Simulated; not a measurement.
# What goes wrong in a band-gap calculation: H6PbCBr3N (Pm), part 2 of 2

Aim: a reference run on H6PbCBr3N (Pm), then inputs with one mistake each.

DFT, r2SCAN, plane waves, PAW.

So far. Step 2 (The sound run: r2SCAN bands): The gap is indirect, with the least direct gap 0.006 eV higher.

## Step 6: Faulty input 4

Input file input.yaml:

```yaml
crystal:
  lattice:
    - [6.038531, 0.0, 0.0]
    - [0.0, 6.05968, 0.0]
    - [-0.007679, 0.0, 6.128174]
  atoms:
    - { symbol: H, position: [0.218258, 0.862101, 0.96819] }
    - { symbol: H, position: [0.177786, 0.0, 0.198636] }
    - { symbol: H, position: [0.825095, 0.851944, 0.061619] }
    - { symbol: H, position: [0.869341, 0.0, 0.811715] }
    - { symbol: H, position: [0.825095, 0.148056, 0.061619] }
    - { symbol: H, position: [0.218258, 0.137899, 0.96819] }
    - { symbol: Pb, position: [0.475266, 0.5, 0.477994] }
    - { symbol: C, position: [0.897311, 0.0, 0.98852] }
    - { symbol: Br, position: [0.430028, 0.5, 0.972748] }
    - { symbol: Br, position: [0.434852, 0.0, 0.512708] }
    - { symbol: Br, position: [0.966538, 0.5, 0.440736] }
    - { symbol: "N", position: [0.140606, 0.0, 0.032465] }
kpoints:
  mp_grid: { grid: [4, 4, 4] }
  band_path:
    path:
      - [0.0, 0.0, 0.0]
      - [0.0, 0.5, 0.0]
      - [0.0, 0.5, 0.5]
      - [0.0, 0.0, 0.5]
      - [-0.5, 0.0, 0.5]
      - [-0.5, 0.5, 0.5]
      - [-0.5, 0.5, 0.0]
      - [-0.5, 0.0, 0.0]
      - [-0.5, 0.45, 0.5]
    npoints: 1
hamiltonian:
  xc: r2scan
scf:
  occupations: { method: fixed }
  n_extra_bands: 8
  max_iter: 3
output:
  eigenvalues: true
  forces: true
  stress: true
```

Run with:

```sh
$ dft run input.yaml --threads 3 --pin off --max-ram 92160MiB --backend cuda --events-out ev --progress --plain --runs-dir out --devices 1 --max-vram 13GiB
```

Numbers of over 12 decimals in the logs are rounded to 6 here.

Output:

```text
scf.n_extra_bands = 8 over 25 filled bands (N_el = 50.0): the run solves 33 bands
GPUs: using 1 of 1 available (devices: 1).
Engine: dft, x86_64-unknown-linux-gnu
Pseudopotentials: kind: paw
Pseudopotential: H, paw, valence charge 1, recommended cutoff 500 eV (meta_gga), H.paw
Pseudopotential: Pb, paw, valence charge 14, recommended cutoff 500 eV (meta_gga), Pb.paw
Pseudopotential: C, paw, valence charge 4, recommended cutoff 500 eV (meta_gga), C.paw
Pseudopotential: Br, paw, valence charge 7, recommended cutoff 500 eV (meta_gga), Br.paw
Pseudopotential: N, paw, valence charge 5, recommended cutoff 500 eV (meta_gga), N.paw
Functional definition: r2SCAN
  parameter k0 = 0.174
  parameter k1 = 0.065
  parameter a1 = 4.9479
  exchange = r2scan_x(k0 = k0, k1 = k1, a1 = a1)
  correlation = r2scan_c
device memory: the entry about to start is reckoned to put 3.7 GiB on a device that reports 54.4 GiB free (of which the cap on the GPU budget leaves the run 13.0 GiB)
GPU FFT provider: cuFFT
GPU libraries: cuBLAS 13.8.2, cuFFT 12.4.0, cuSOLVER 12.3.4
Crystal: 12 atoms, lattice volume = 224.239 Å³
Basis set: ecut = 500 eV, 5671 PW (Γ), exchange–correlation on 180×180×180 points (64 copies of the dense FFT grid, shifted against one another)
Bands: 33, of which v1, the nominal top of the filled ones, is band 25 counted from 1 (24 counted from 0)
Symmetry: 2 space group operations
Space group: Pm (ITA 6), of the structure as read, at distance tolerance 6.1e-5 Å
k-points: 30 of 64 (time reversal used)
Non-local potential: H, projectors of the file, l = 0: 2, l = 1: 1
Non-local potential: Pb, projectors of the file, l = 0: 2, l = 1: 2, l = 2: 2, l = 3: 2
Non-local potential: C, projectors of the file, l = 0: 2, l = 1: 2, l = 2: 1
Non-local potential: Br, projectors of the file, l = 0: 2, l = 1: 2, l = 2: 2
Non-local potential: N, projectors of the file, l = 0: 2, l = 1: 2, l = 2: 1
PAW form: soft (Blöchl's): semilocal exchange-correlation on the pseudo side does not see the compensation charge
PAW frozen core: Pb, regenerated for the run's functional (the file was generated under x = pbe(κ = 0.804, μ = 0.219515), c = pbe(β = 0.066725))
PAW frozen core: C, regenerated for the run's functional (the file was generated under x = pbe(κ = 0.804, μ = 0.219515), c = pbe(β = 0.066725))
PAW frozen core: Br, regenerated for the run's functional (the file was generated under x = pbe(κ = 0.804, μ = 0.219515), c = pbe(β = 0.066725))
PAW frozen core: N, regenerated for the run's functional (the file was generated under x = pbe(κ = 0.804, μ = 0.219515), c = pbe(β = 0.066725))
PAW one-centre angular grid: H, 302 points (default); XC on 160 Gauss nodes
PAW one-centre angular grid: Pb, 590 points (default); XC on 160 Gauss nodes
PAW one-centre angular grid: C, 302 points (default); XC on 239 of its mesh's 2573 points in the sphere
PAW one-centre angular grid: Br, 302 points (default); XC on 160 Gauss nodes
PAW one-centre angular grid: N, 302 points (default); XC on 160 Gauss nodes
Initial density: superposition of atomic densities (neutral atoms: chi_scale 0, normalization atom), corrected by the library's trained network
Initial wavefunctions: pseudopotential atomic-orbital guess
GPU buffer pool allocated for 91125 grid points (all kernels)
GPU transforms: local potential and band sums: pruned to the plane-wave sphere, on 45×45×45
Functional: x = r2scan, c = r2scan; τ floored in thin density (d = 2e-4 eV/Å³)
SCF iter   1: F=—  HF=-21038.544257 eV  |F-HF|=—  |Δ(HF+E_count)|=         —  Δρ=4.04e-3  dr2=4.22e-2  dr2_τ=4.46e-1  ethr=1.77e-3  ⟨swp⟩=13.2  Hψ=12905  notcnv=0
preconditioner: auto → Resta (q_TF=auto, 2.125 Å⁻¹)  ε∞=2.5  [insulator: Δε(μ)=2.513 eV  Ē_g=14.132 eV  n_scr=32 (ndim 8)  ℏωp=17.2 eV  f_vac=0.110  ε∞_Penn≈2.5]
SCF iter   2: F=—  HF=-21038.359165 eV  |F-HF|=—  |Δ(HF+E_count)|=   1.85e-1  Δρ=2.03e-3  dr2=9.34e-3  dr2_τ=3.58e-4  ethr=8.44e-5  ⟨swp⟩=8.1  Hψ=7087  notcnv=0
SCF iter   3: F=—  HF=-21038.356520 eV  |F-HF|=—  |Δ(HF+E_count)|=   2.65e-3  Δρ=4.28e-4  dr2=4.80e-4  dr2_τ=5.08e-5  ethr=1.87e-5  ⟨swp⟩=6.6  Hψ=6268  notcnv=0
Error: did not converge after 3 iterations: dr2 = 4.80e-4 (threshold 1.00e-7), under the density mixer `msr1`, which `scf.mixing.algorithm: auto` chose by the deck's other keys (type `scf.mixing.algorithm: msr1` to keep it); at k-index 29, counted from 0 in this SCF's own list of k-points, the highest band that the last eigensolve's fill by count filled, 1.329956 eV, and the lowest that it left empty, 3.786269 eV, la [...]
```

Wall time 11 s (1 × NVIDIA H100 80GB HBM3 (shared by 6 runs) with 3 threads of AMD EPYC 7R13 (Zen 3), shared host); peak memory 0.93 GiB.

**Question.** What is the fault?

The run stopped without converging, so none of its numbers is a property of the system.

The program's message: “Error: did not converge after 3 iterations: dr2 = 4.80e-4 (threshold 1.00e-7), under the density mixer `msr1`, which `scf.mixing.algorithm: auto` chose by the deck's other keys (type `scf.mixing.algor …”

The fault: too few SCF iterations. The loop ends before the density is self-consistent.

## Step 7: What came out

| Property | Result |
| --- | --- |
| sound run | gap 2.45 eV |
| a key or word of another program | refused |
| cutoff far too low | converged, gap 3.62 eV |
| lattice typed in bohr | converged, gap 0.25 eV |
| too few SCF iterations | not converged |

What this shows: 2 of the 4 faulty inputs ran to the end and printed a gap: a normal exit is no proof of a sound input, and warnings, forces and pressure in the log are worth a look.

[Paths, hosts, dates, memory and timing lines, banners, echoed tables and standing remarks are left out of the program output.]

[Logs are printed without paths, hosts, clocks, repeated set-up lines and the standing remarks that a program may print on its own settings, such as how far it seeks lower states.]

[Runs of the session that timed out or met a known fault of the program may be left out.]

[Cells called generated may have been cut or substituted from an entry of the Crystallography Open Database or the Materials Project.]

[Hosts, paths, dates, database ids (printed as entryN), source tags and the programs' standing remarks are cut or masked in the printed files.]
